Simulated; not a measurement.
## The self-interstitial B_i (6-fold void) in B (R-3m) at charge +1

One charge state (+1) of a self-interstitial in B (R-3m), run in a cell of 96 host atoms with 1 B put in.

Calculated with an electronic-structure code; plane-wave PAW DFT, PBEsol, HSE06 and PBE0; relaxation and single points of a defect supercell at fixed charge in a uniform background.

This is a report of a sequence of runs, with most program output left out.

In doubt: a hybrid run on one k-point (step 3), which bears on gaps, levels and energies.

### 1. Starting point

The cell holds 97 atoms: 97 B. Cell: a = 10.057 Å, b = 10.057 Å, c = 10.057 Å, α = 58.0°, β = 58.0°, γ = 58.0°. It derives from B (space group R-3m). Nearest the centre at fractional (0.250, 0.250, 0.250): B97 at 0.00 Å, B7 at 2.12 Å, B9 at 2.12 Å, B10 at 2.12 Å, B12 at 2.12 Å, B11 at 2.12 Å, B8 at 2.12 Å, B15 at 2.58 Å. The cell carries charge +1.

Known beforehand: the electronic dielectric constant, (10.40, 10.40, 7.74), and the static one, (10.58, 10.58, 7.78), from a response run on this crystal (DFPT, PBEsol) at that run's own cell.

The cell's shortest repeat is 9.8 Å.

### 2. Relaxation, PBEsol

Each atom starts 0.05 Å or so off its site in a random direction: a symmetric start keeps its symmetry, and would miss off-centre moves and Jahn–Teller distortions. Forces are taken at one point at (¼, ¼, ¼). The cell holds 1 electron fewer than the neutral one, with a uniform background that keeps it neutral on the whole.

Input file qp1.relax/input.yaml:

```yaml
crystal:
  lattice:
    - [2.43814393, 1.40766305, 4.16643309]
    - [-2.43814393, 1.40766305, 4.16643309]
    - [0.0, -2.8153261, 4.16643309]
  atoms:
    - { symbol: B, position: [0.010617, 0.653823, 0.010617] }
    - { symbol: B, position: [0.010617, 0.010617, 0.653823] }
    - { symbol: B, position: [0.653823, 0.010617, 0.010617] }
    - { symbol: B, position: [0.346177, 0.989383, 0.989383] }
    - { symbol: B, position: [0.989383, 0.346177, 0.989383] }
    - { symbol: B, position: [0.989383, 0.989383, 0.346177] }
    - { symbol: B, position: [0.221588, 0.629808, 0.221588] }
    - { symbol: B, position: [0.221588, 0.221588, 0.629808] }
    - { symbol: B, position: [0.629808, 0.221588, 0.221588] }
    - { symbol: B, position: [0.370192, 0.778412, 0.778412] }
    - { symbol: B, position: [0.778412, 0.370192, 0.778412] }
    - { symbol: B, position: [0.778412, 0.778412, 0.370192] }
  supercell: [2, 2, 2]
  defects: [{ interstitial: { symbol: B, position: [0.25, 0.25, 0.25] } }]
total_charge: 1
basis:
  ecutwfc: 420
  xc_grid: 2
hamiltonian:
  xc: pbesol
  pseudopotentials: { kind: paw, paw: { folder: soft_1 }, xc_functional: pbe }
kpoints:
  mp_grid: { grid: [1, 1, 1], shift: [0.25, 0.25, 0.25] }
scf:
  occupations: { method: fixed }
  max_iter: 80
output:
  forces: true
  charged_corrections:
    epsilon: [10.4, 10.4, 7.74]
    static_epsilon: [10.58, 10.58, 7.78]
    defect_position: [0.25, 0.25, 0.25]
relax:
  f_tol: 0.02
  max_steps: 60
  random_displacement: { amplitude: 0.05, seed: 8760 }
checkpoint:
  write: "../qp1.relax.run"
  compress: false
  write_wavefunctions: true
  write_every: 100000
```

Command:

```
dft run input.yaml --threads 8 --pin off --max-ram 18841MiB --backend cpu --events-out ev --progress --plain --runs-dir out
```

It took 44 s on 8 threads of Arm Neoverse V2, shared host; peak memory 1.3 GiB; 5.2 min of CPU time.

Relaxation path:

| step | energy less that of the first step (eV) | largest force component (eV/Å) |
| --- | --- | --- |
| 1 | 0.0000 | 2.2130 |
| 2 | -1.7837 | 1.0109 |
| 3 | -2.6339 | 0.5791 |
| 4 | -2.8317 | 1.0924 |
| 5 | -3.0952 | 1.3641 |
| 6 | -3.3934 | 1.1679 |
| 7 | -3.7245 | 1.0882 |
| 8 | -4.0574 | 1.4960 |
| 9 | -4.3410 | 0.4551 |
| 10 | -4.2141 | 0.7163 |
| 11 | -4.4275 | 0.2099 |
| 12 | -4.3981 | 0.4558 |
| 13 | -4.4522 | 0.0790 |
| 14 | -4.4570 | 0.0602 |
| 15 | -4.4583 | 0.0256 |
| 16 | -4.4589 | 0.0140 |

Relaxation steps 10, 12 were tried and not accepted.

The atoms that moved most (Å, from the sites as typed, ahead of the random displacement, the mean shift of all atoms taken out):

| atom | dx | dy | dz | length |
| --- | --- | --- | --- | --- |
| B97 | -1.128 | -0.649 | -0.141 | 1.309 |
| B10 | 0.087 | 0.052 | -0.161 | 0.190 |
| B26 | -0.135 | -0.029 | 0.003 | 0.138 |
| B13 | -0.092 | -0.101 | 0.003 | 0.136 |
| B87 | -0.088 | -0.052 | 0.042 | 0.110 |
| B11 | 0.037 | 0.047 | 0.035 | 0.069 |
| B9 | 0.051 | 0.027 | -0.037 | 0.069 |
| B12 | 0.057 | 0.008 | 0.036 | 0.068 |

The largest force component ends at 0.0140 eV/Å, within the tolerance of 0.02 eV/Å. The energy fell by 4.46 eV, counted from the randomly displaced start.

Neighbours of B97 at the end:

| atom | distance (Å) |
| --- | --- |
| B26 | 1.703 |
| B13 | 1.703 |
| B10 | 1.777 |
| B54 | 1.787 |
| B53 | 1.789 |
| B7 | 2.023 |
| B8 | 2.031 |
| B60 | 2.671 |
| B59 | 2.672 |
| B16 | 2.687 |
| B28 | 2.691 |

Among the atoms that came to bonding distance: B10–B97 1.78 Å (from 2.12); B97–B13 1.70 Å (from 2.58); B97–B26 1.70 Å (from 2.58).

### 3. Relaxing the atoms, HSE06

A change of functional changes the forces, most of all where a carrier localises, so the structure is relaxed again under HSE06.

Input file qp1.hrelax/input.yaml:

```yaml
crystal:
  checkpoint: "../qp1.relax.run"
  host: checkpoint
total_charge: 1
basis:
  ecutwfc: 420
  xc_grid: 2
hamiltonian:
  xc: hse06
  pseudopotentials: { kind: paw, paw: { folder: soft_1 } }
kpoints:
  mp_grid: { grid: [1, 1, 1], shift: [0.25, 0.25, 0.25] }
scf:
  occupations: { method: fixed }
  max_iter: 80
output:
  forces: true
  charged_corrections:
    epsilon: [10.4, 10.4, 7.74]
    static_epsilon: [10.58, 10.58, 7.78]
    defect_position: [0.25, 0.25, 0.25]
relax:
  f_tol: 0.03
  max_steps: 40
  escape_saddle: false
checkpoint:
  read: "../qp1.relax.run"
  write: "../qp1.hrelax.run"
  compress: false
  write_wavefunctions: true
  write_every: 100000
```

The job ended after 4.6 min (8 threads; peak memory 2 GiB).

Step by step:

| step | energy less that of the first step (eV) | largest force component (eV/Å) |
| --- | --- | --- |
| 1 | 0.0000 | 0.2497 |
| 2 | -0.0208 | 0.2093 |
| 3 | -0.0286 | 0.1255 |
| 4 | -0.0297 | 0.0875 |
| 5 | -0.0311 | 0.0285 |
| 6 | -0.0311 | 0.0281 |

The atoms that moved most (Å):

| atom | dx | dy | dz | length |
| --- | --- | --- | --- | --- |
| B97 | -0.006 | -0.006 | 0.024 | 0.025 |
| B10 | 0.006 | 0.002 | -0.017 | 0.019 |
| B7 | -0.009 | 0.001 | -0.012 | 0.015 |
| B8 | -0.007 | -0.009 | -0.008 | 0.014 |
| B13 | -0.012 | -0.003 | -0.002 | 0.012 |
| B26 | -0.007 | -0.009 | -0.002 | 0.012 |
| B12 | 0.009 | 0.003 | 0.004 | 0.011 |
| B32 | 0.006 | -0.008 | -0.003 | 0.011 |

The largest force component ends at 0.0281 eV/Å, within the tolerance of 0.03 eV/Å. The energy fell by 0.03 eV.

Neighbours of B97 at the end:

| atom | distance (Å) |
| --- | --- |
| B26 | 1.690 |
| B13 | 1.690 |
| B10 | 1.738 |
| B54 | 1.791 |
| B53 | 1.792 |
| B7 | 2.055 |
| B8 | 2.056 |
| B16 | 2.690 |
| B28 | 2.691 |
| B60 | 2.693 |
| B59 | 2.693 |

### 4. Single point on the relaxed structure

This run also reports how far each state near the gap is spread.

Input file qp1.hyb/input.yaml:

```yaml
crystal:
  checkpoint: "../qp1.hrelax.run"
  host: checkpoint
total_charge: 1
basis:
  ecutwfc: 420
  xc_grid: 2
hamiltonian:
  xc: hse06
  pseudopotentials: { kind: paw, paw: { folder: soft_1 } }
kpoints:
  mp_grid: { grid: [1, 1, 1], shift: [0.25, 0.25, 0.25] }
scf:
  occupations: { method: fixed }
  max_iter: 80
output:
  forces: true
  charged_corrections:
    epsilon: [10.4, 10.4, 7.74]
    static_epsilon: [10.58, 10.58, 7.78]
    defect_position: [0.25, 0.25, 0.25]
  eigenvalues: true
  eigenstates: { localisation: true }
  populations: true
checkpoint:
  read: "../qp1.hrelax.run"
  write: "../qp1.hyb.run"
  compress: false
  write_wavefunctions: false
  write_every: 100000
```

The job ended after 0.26 s (8 threads; peak memory 0.13 GiB).

The program refused the input before any cycle.

The program's message: “Error: inconsistent input (output.charged_corrections.static_epsilon): in a host of one element the moves of its sublattices along the charge's field cancel in the sum by which one of two constants is …”

### 5. Single point on the relaxed structure, PBE0

PBE0 on the same structure is run to see how far the result rests on the functional; the sampling changes too, to a 2×2×2 shifted mesh, so differences hold both changes.

The sampling is now a 2×2×2 shifted mesh.

Input file qp1.hyb2/input.yaml:

```yaml
crystal:
  checkpoint: "../qp1.hrelax.run"
  host: checkpoint
total_charge: 1
basis:
  ecutwfc: 420
  xc_grid: 2
hamiltonian:
  xc: pbe0
  pseudopotentials: { kind: paw, paw: { folder: soft_1 } }
kpoints:
  mp_grid: { grid: [2, 2, 2], shift: [0.5, 0.5, 0.5] }
scf:
  occupations: { method: fixed }
  max_iter: 80
output:
  forces: true
  charged_corrections:
    epsilon: [10.4, 10.4, 7.74]
    static_epsilon: [10.58, 10.58, 7.78]
    defect_position: [0.25, 0.25, 0.25]
  eigenvalues: true
checkpoint:
  read: "../qp1.hrelax.run"
  write: "../qp1.hyb2.run"
  compress: false
  write_wavefunctions: false
  write_every: 100000
```

Elapsed: 0.24 s, on 8 threads; peak memory 0.13 GiB.

The program refused the input before any cycle.

The program's message: “Error: inconsistent input (output.charged_corrections.static_epsilon): in a host of one element the moves of its sublattices along the charge's field cancel in the sum by which one of two constants is …”

### 6. Outcome

* charge: +1
* total moment: none, the run has no spin polarisation
* energy gained in the first finished relaxation of this state as set up: 4.46 eV, from the start as set up
* largest displacement from the places given at the start (HSE06): 1.33 Å, counted against the far atoms
* neighbours of B97 (HSE06): B 1.69, B 1.69, B 1.74, B 1.79, B 1.79, B 2.06, B 2.06 Å

In words: At charge +1 the cell relaxes by 4.46 eV from its start (a figure that depends in part on that start) in its first finished relaxation; after the last one (HSE06) atoms stand up to 1.33 Å from the places given at the start. The energy fell by 4.459 eV from the randomly displaced start; against the sites as typed, B97 ends farthest off, by 1.31 Å, once the mean shift is taken out. B97 ends 1.31 Å from where it was put, so the defect's name tells the start alone. Under HSE06, from the first step to the last the energy fell by 0.031 eV, and the largest move was 0.025 Å (B97). The character of the states at the filling edge was not obtained, because no run with that analysis finished for this charge. Keep in mind: one k-point off the zone centre stands for the whole zone.

[Logs are printed without paths, hosts, clocks, repeated set-up lines and the standing remarks that a program may print on its own settings, such as how far it seeks lower states.]

[Hosts, paths, dates, database ids (printed as entryN), source tags and the programs' standing remarks are cut or masked in the printed files.]

[A defect's name tells the site on which it was built; relaxed atoms can leave that site.]

[For some hosts the program warned that the k-mesh of the response run may be too coarse for force constants and the static dielectric constant; such warnings are not shown here.]
